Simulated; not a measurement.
**Be5Pt (F-43m): how G0W0 depends on its starting point**

One-shot GW is not self-consistent; how far does the start matter for Be5Pt (F-43m)?

Main program and level: unnamed code; G0W0 on several functionals, plane waves, PAW.

This is a report of a sequence of runs, with most program output left out.

In doubt: masses and optical values from hybrid runs of this build are listed as unsure (steps 3, 4), which bears on the screening that GW takes from such a start.

## (1) The starting structure

Symmetry: F-43m, No. 216, cubic system. Conventional cell: a = 5.963 Å, b = 5.963 Å, c = 5.963 Å, α = 90.00°, β = 90.00°, γ = 90.00°. Nearest to Be lie 12 Be at 2.47 Å and 4 Pt at 2.58 Å. Be has 9 Be at 2.10 to 2.47 Å and 3 Pt at 2.47 Å nearest. Nearest to Pt lie 16 Be at 2.47 to 2.58 Å. Farther neighbours are not listed.

The cell and positions are those that the Materials Project relaxed with its own functionals (PBE, PBE+U or r2SCAN), kept fixed. Spin-orbit coupling is left out unless a step names it.

## (2) G0W0 on LDA

Now the one-shot GW correction: screening in the RPA, then the self-energy of the levels asked for. This step takes hard PAW files.

This step: G0W0 on LDA, plane waves, PAW.

input.yaml reads:

```yaml
crystal:
  lattice:
    - [0.0, 2.98130207, 2.98130207]
    - [2.98130207, 0.0, 2.98130207]
    - [2.98130207, 2.98130207, 0.0]
  atoms:
    - { symbol: Be, position: [0.25, 0.25, 0.25] }
    - { symbol: Be, position: [0.62426262, 0.62426262, 0.12721213] }
    - { symbol: Be, position: [0.62426262, 0.12721213, 0.62426262] }
    - { symbol: Be, position: [0.12721213, 0.62426262, 0.62426262] }
    - { symbol: Be, position: [0.62426262, 0.62426262, 0.62426262] }
    - { symbol: Pt, position: [0.0, 0.0, 0.0] }
kpoints:
  mp_grid: { grid: [6, 6, 6] }
hamiltonian:
  xc: lda
  pseudopotentials: { kind: paw, source: dft }
scf:
  occupations: { method: fixed }
gw:
  n_empty_bands: 315
  ecut_chi: 190.0
  qp_bands: [v2, c2]
  qp_kpoints: band_edges
  screening: { model: contour_deformation }
```

Started as:

```sh
$ dft run input.yaml --threads 4 --pin off --max-ram 138240MiB --backend cuda --events-out ev --progress --plain --runs-dir out --devices 1 --max-vram 26GiB
```

Wall time 30 s (1 × NVIDIA H100 80GB HBM3 (shared by 3 runs) with 4 threads of AMD EPYC 7R13 (Zen 3), shared host); peak memory 1.9 GiB; 53 s of CPU time.

This step gave:

* bands summed: 334
* RPA ε∞ on this mesh (eigenvalues): 23.26, 23.26, 23.26
* plane waves in the screening matrix: 331
* q-points in the mesh: 216
* G0W0 gap on the mesh: 0.5850 eV
* k of the valence top: 0, 0.1667, -0.1667
* k of the conduction bottom: 0.1667, -0.5, -0.3333
* starting gap on the mesh: 0.2801 eV
* Z at the valence top: 0.7863
* Z at the conduction bottom: 0.7680
* least direct G0W0 gap on the computed points: 1.593 eV

The gap on the mesh goes from 0.28 eV to 0.59 eV, a correction of +0.30 eV. Between the two edge states, bare exchange in place of the xc potential would open the gap by 3.30 eV, and correlation takes back 3.00 eV.

## (3) G0W0 on HSE06

The same correction from a different start measures what one shot leaves open.

This step: G0W0 on HSE06, plane waves, PAW.

input.yaml, as its differences from that of step 2:

```diff
@@ -15,3 +15,3 @@
 hamiltonian:
-  xc: lda
+  xc: hse06
   pseudopotentials: { kind: paw, source: dft }
```

Elapsed: 99 s, on 1 × NVIDIA H100 80GB HBM3 (shared by 3 runs) with 4 threads; peak memory 2.9 GiB; 3.6 min of CPU time.

Numbers from this step:

* bands summed: 334
* RPA ε∞ on this mesh (eigenvalues): 17.90, 17.90, 17.90
* plane waves in the screening matrix: 331
* q-points in the mesh: 216
* G0W0 gap on the mesh: 0.6845 eV
* k of the valence top: 0, 0.1667, -0.1667
* k of the conduction bottom: 0.1667, -0.5, -0.3333
* starting gap on the mesh: 0.5004 eV
* Z at the valence top: 0.8053
* Z at the conduction bottom: 0.7892
* least direct G0W0 gap on the computed points: 1.743 eV

Against the run with 6×6×6 mesh, 315 empty bands, screening to 190 eV, hard PAW files on LDA, the gap moves by +0.10 eV, while the start moved by +0.22 eV.

## (4) G0W0 on PBE0

This step: G0W0 on PBE0, plane waves, PAW.

input.yaml, as its differences from that of step 3:

```diff
@@ -15,3 +15,3 @@
 hamiltonian:
-  xc: hse06
+  xc: pbe0
   pseudopotentials: { kind: paw, source: dft }
```

The job ended after 98 s (1 × NVIDIA H100 80GB HBM3 (shared by 3 runs) with 4 threads; peak memory 2.7 GiB).

Numbers from this step:

```
bands summed                                 : 334
RPA ε∞ on this mesh (eigenvalues)            : 14.50, 14.50, 14.50
plane waves in the screening matrix          : 331
G0W0 gap on the mesh                         : 0.7664 eV
k of the valence top                         : 0, 0.1667, -0.1667
k of the conduction bottom                   : 0.1667, -0.5, -0.3333
starting gap on the mesh                     : 1.108 eV
least direct G0W0 gap on the computed points : 1.835 eV
```

Against the run with 6×6×6 mesh, 315 empty bands, screening to 190 eV, hard PAW files on HSE06, the gap moves by +0.08 eV, while the start moved by +0.61 eV.

## (5) The starts together

All on the 6×6×6 mesh with 315 empty bands and screening to 190 eV. Times are wall times on 1 × NVIDIA H100 80GB HBM3 (shared by 3 runs) with 4 threads of AMD EPYC 7R13 (Zen 3), shared host, good to a factor of about two.

```csv
start,starting gap (eV),shift (eV),G0W0 gap (eV),RPA ε∞ (harmonic mean),"Z (valence, conduction)",time
LDA,0.28,+0.30,0.59,23.26,"0.79, 0.77",30 s
HSE06,0.50,+0.18,0.68,17.90,"0.81, 0.79",99 s
PBE0,1.11,−0.34,0.77,14.50,"0.82, 0.80",98 s
```

How the two edges are built up, in eV (the quasiparticle level is the starting level plus Σx plus Σc less Vxc):

```csv
run,edge,start,Σx,Σc,Vxc,Z,QP
LDA,valence top,13.22,-14.14,0.27,-13.67,0.79,13.02
LDA,conduction bottom,13.51,-14.68,-2.73,-17.51,0.77,13.60
HSE06,valence top,13.21,-14.15,0.33,-13.65,0.81,13.04
HSE06,conduction bottom,13.77,-14.31,-2.74,-17.01,0.79,13.73
PBE0,valence top,12.91,-14.17,0.31,-13.94,0.82,13.00
PBE0,conduction bottom,14.05,-14.27,-2.72,-16.71,0.80,13.76
```

For a hybrid start, Vxc holds its share of exact exchange. Where G0W0 reorders the edges (HSE06 and PBE0), the two states listed lie further apart at the start than the starting gap.

## (6) Results

```
G0W0@LDA     : 0.59 eV (start 0.28 eV)
G0W0@HSE06   : 0.68 eV (start 0.50 eV)
G0W0@PBE0    : 0.77 eV (start 1.11 eV)
known limits : not at the basis limit; no spin polarisation; d states lean on the start; no spin-orbit coupling; coarse k mesh
```

What this shows: The starting gaps span 0.83 eV and the G0W0 gaps 0.18 eV. Between LDA and PBE0, 0.18 eV of the 0.83 eV survives, 22 %. On PBE0 the correction is negative: that start lies above its own G0W0 value. The smallest correction, +0.18 eV, is on HSE06, the start nearest to reproducing itself. Bands and cutoff are finite, so the gap is not at the basis limit. The miss can reach some tenths of an eV and take either sign; the mesh is an error of its own. The 6×6×6 mesh is coarse for this cell (its supercell is 25 Å along the shortest edge). The RPA ε∞ on it, from the LDA start, is 23.26; such meshes misread the long-range screening, most where the gap is narrow. The program warns that the mesh is coarse for exact exchange, which bears on the hybrid start's gap. The runs have no spin polarisation. For a closed low-spin shell that is the natural state; where a d or f shell is open it is a constraint, and the gap is then not the crystal's own. With d states at the gap, one-shot GW leans hard on its start. The many-body steps are scalar-relativistic: spin-orbit coupling is not in them.

[Paths, hosts, dates, memory and timing lines, banners, echoed tables and standing remarks are left out of the program output.]

[Logs are printed without paths, hosts, clocks, repeated set-up lines and the standing remarks that a program may print on its own settings, such as how far it seeks lower states.]

[Runs of the session that timed out or met a known fault of the program may be left out.]

[Cells called generated may have been cut or substituted from an entry of the Crystallography Open Database or the Materials Project.]

[Hosts, paths, dates, database ids (printed as entryN), source tags and the programs' standing remarks are cut or masked in the printed files.]
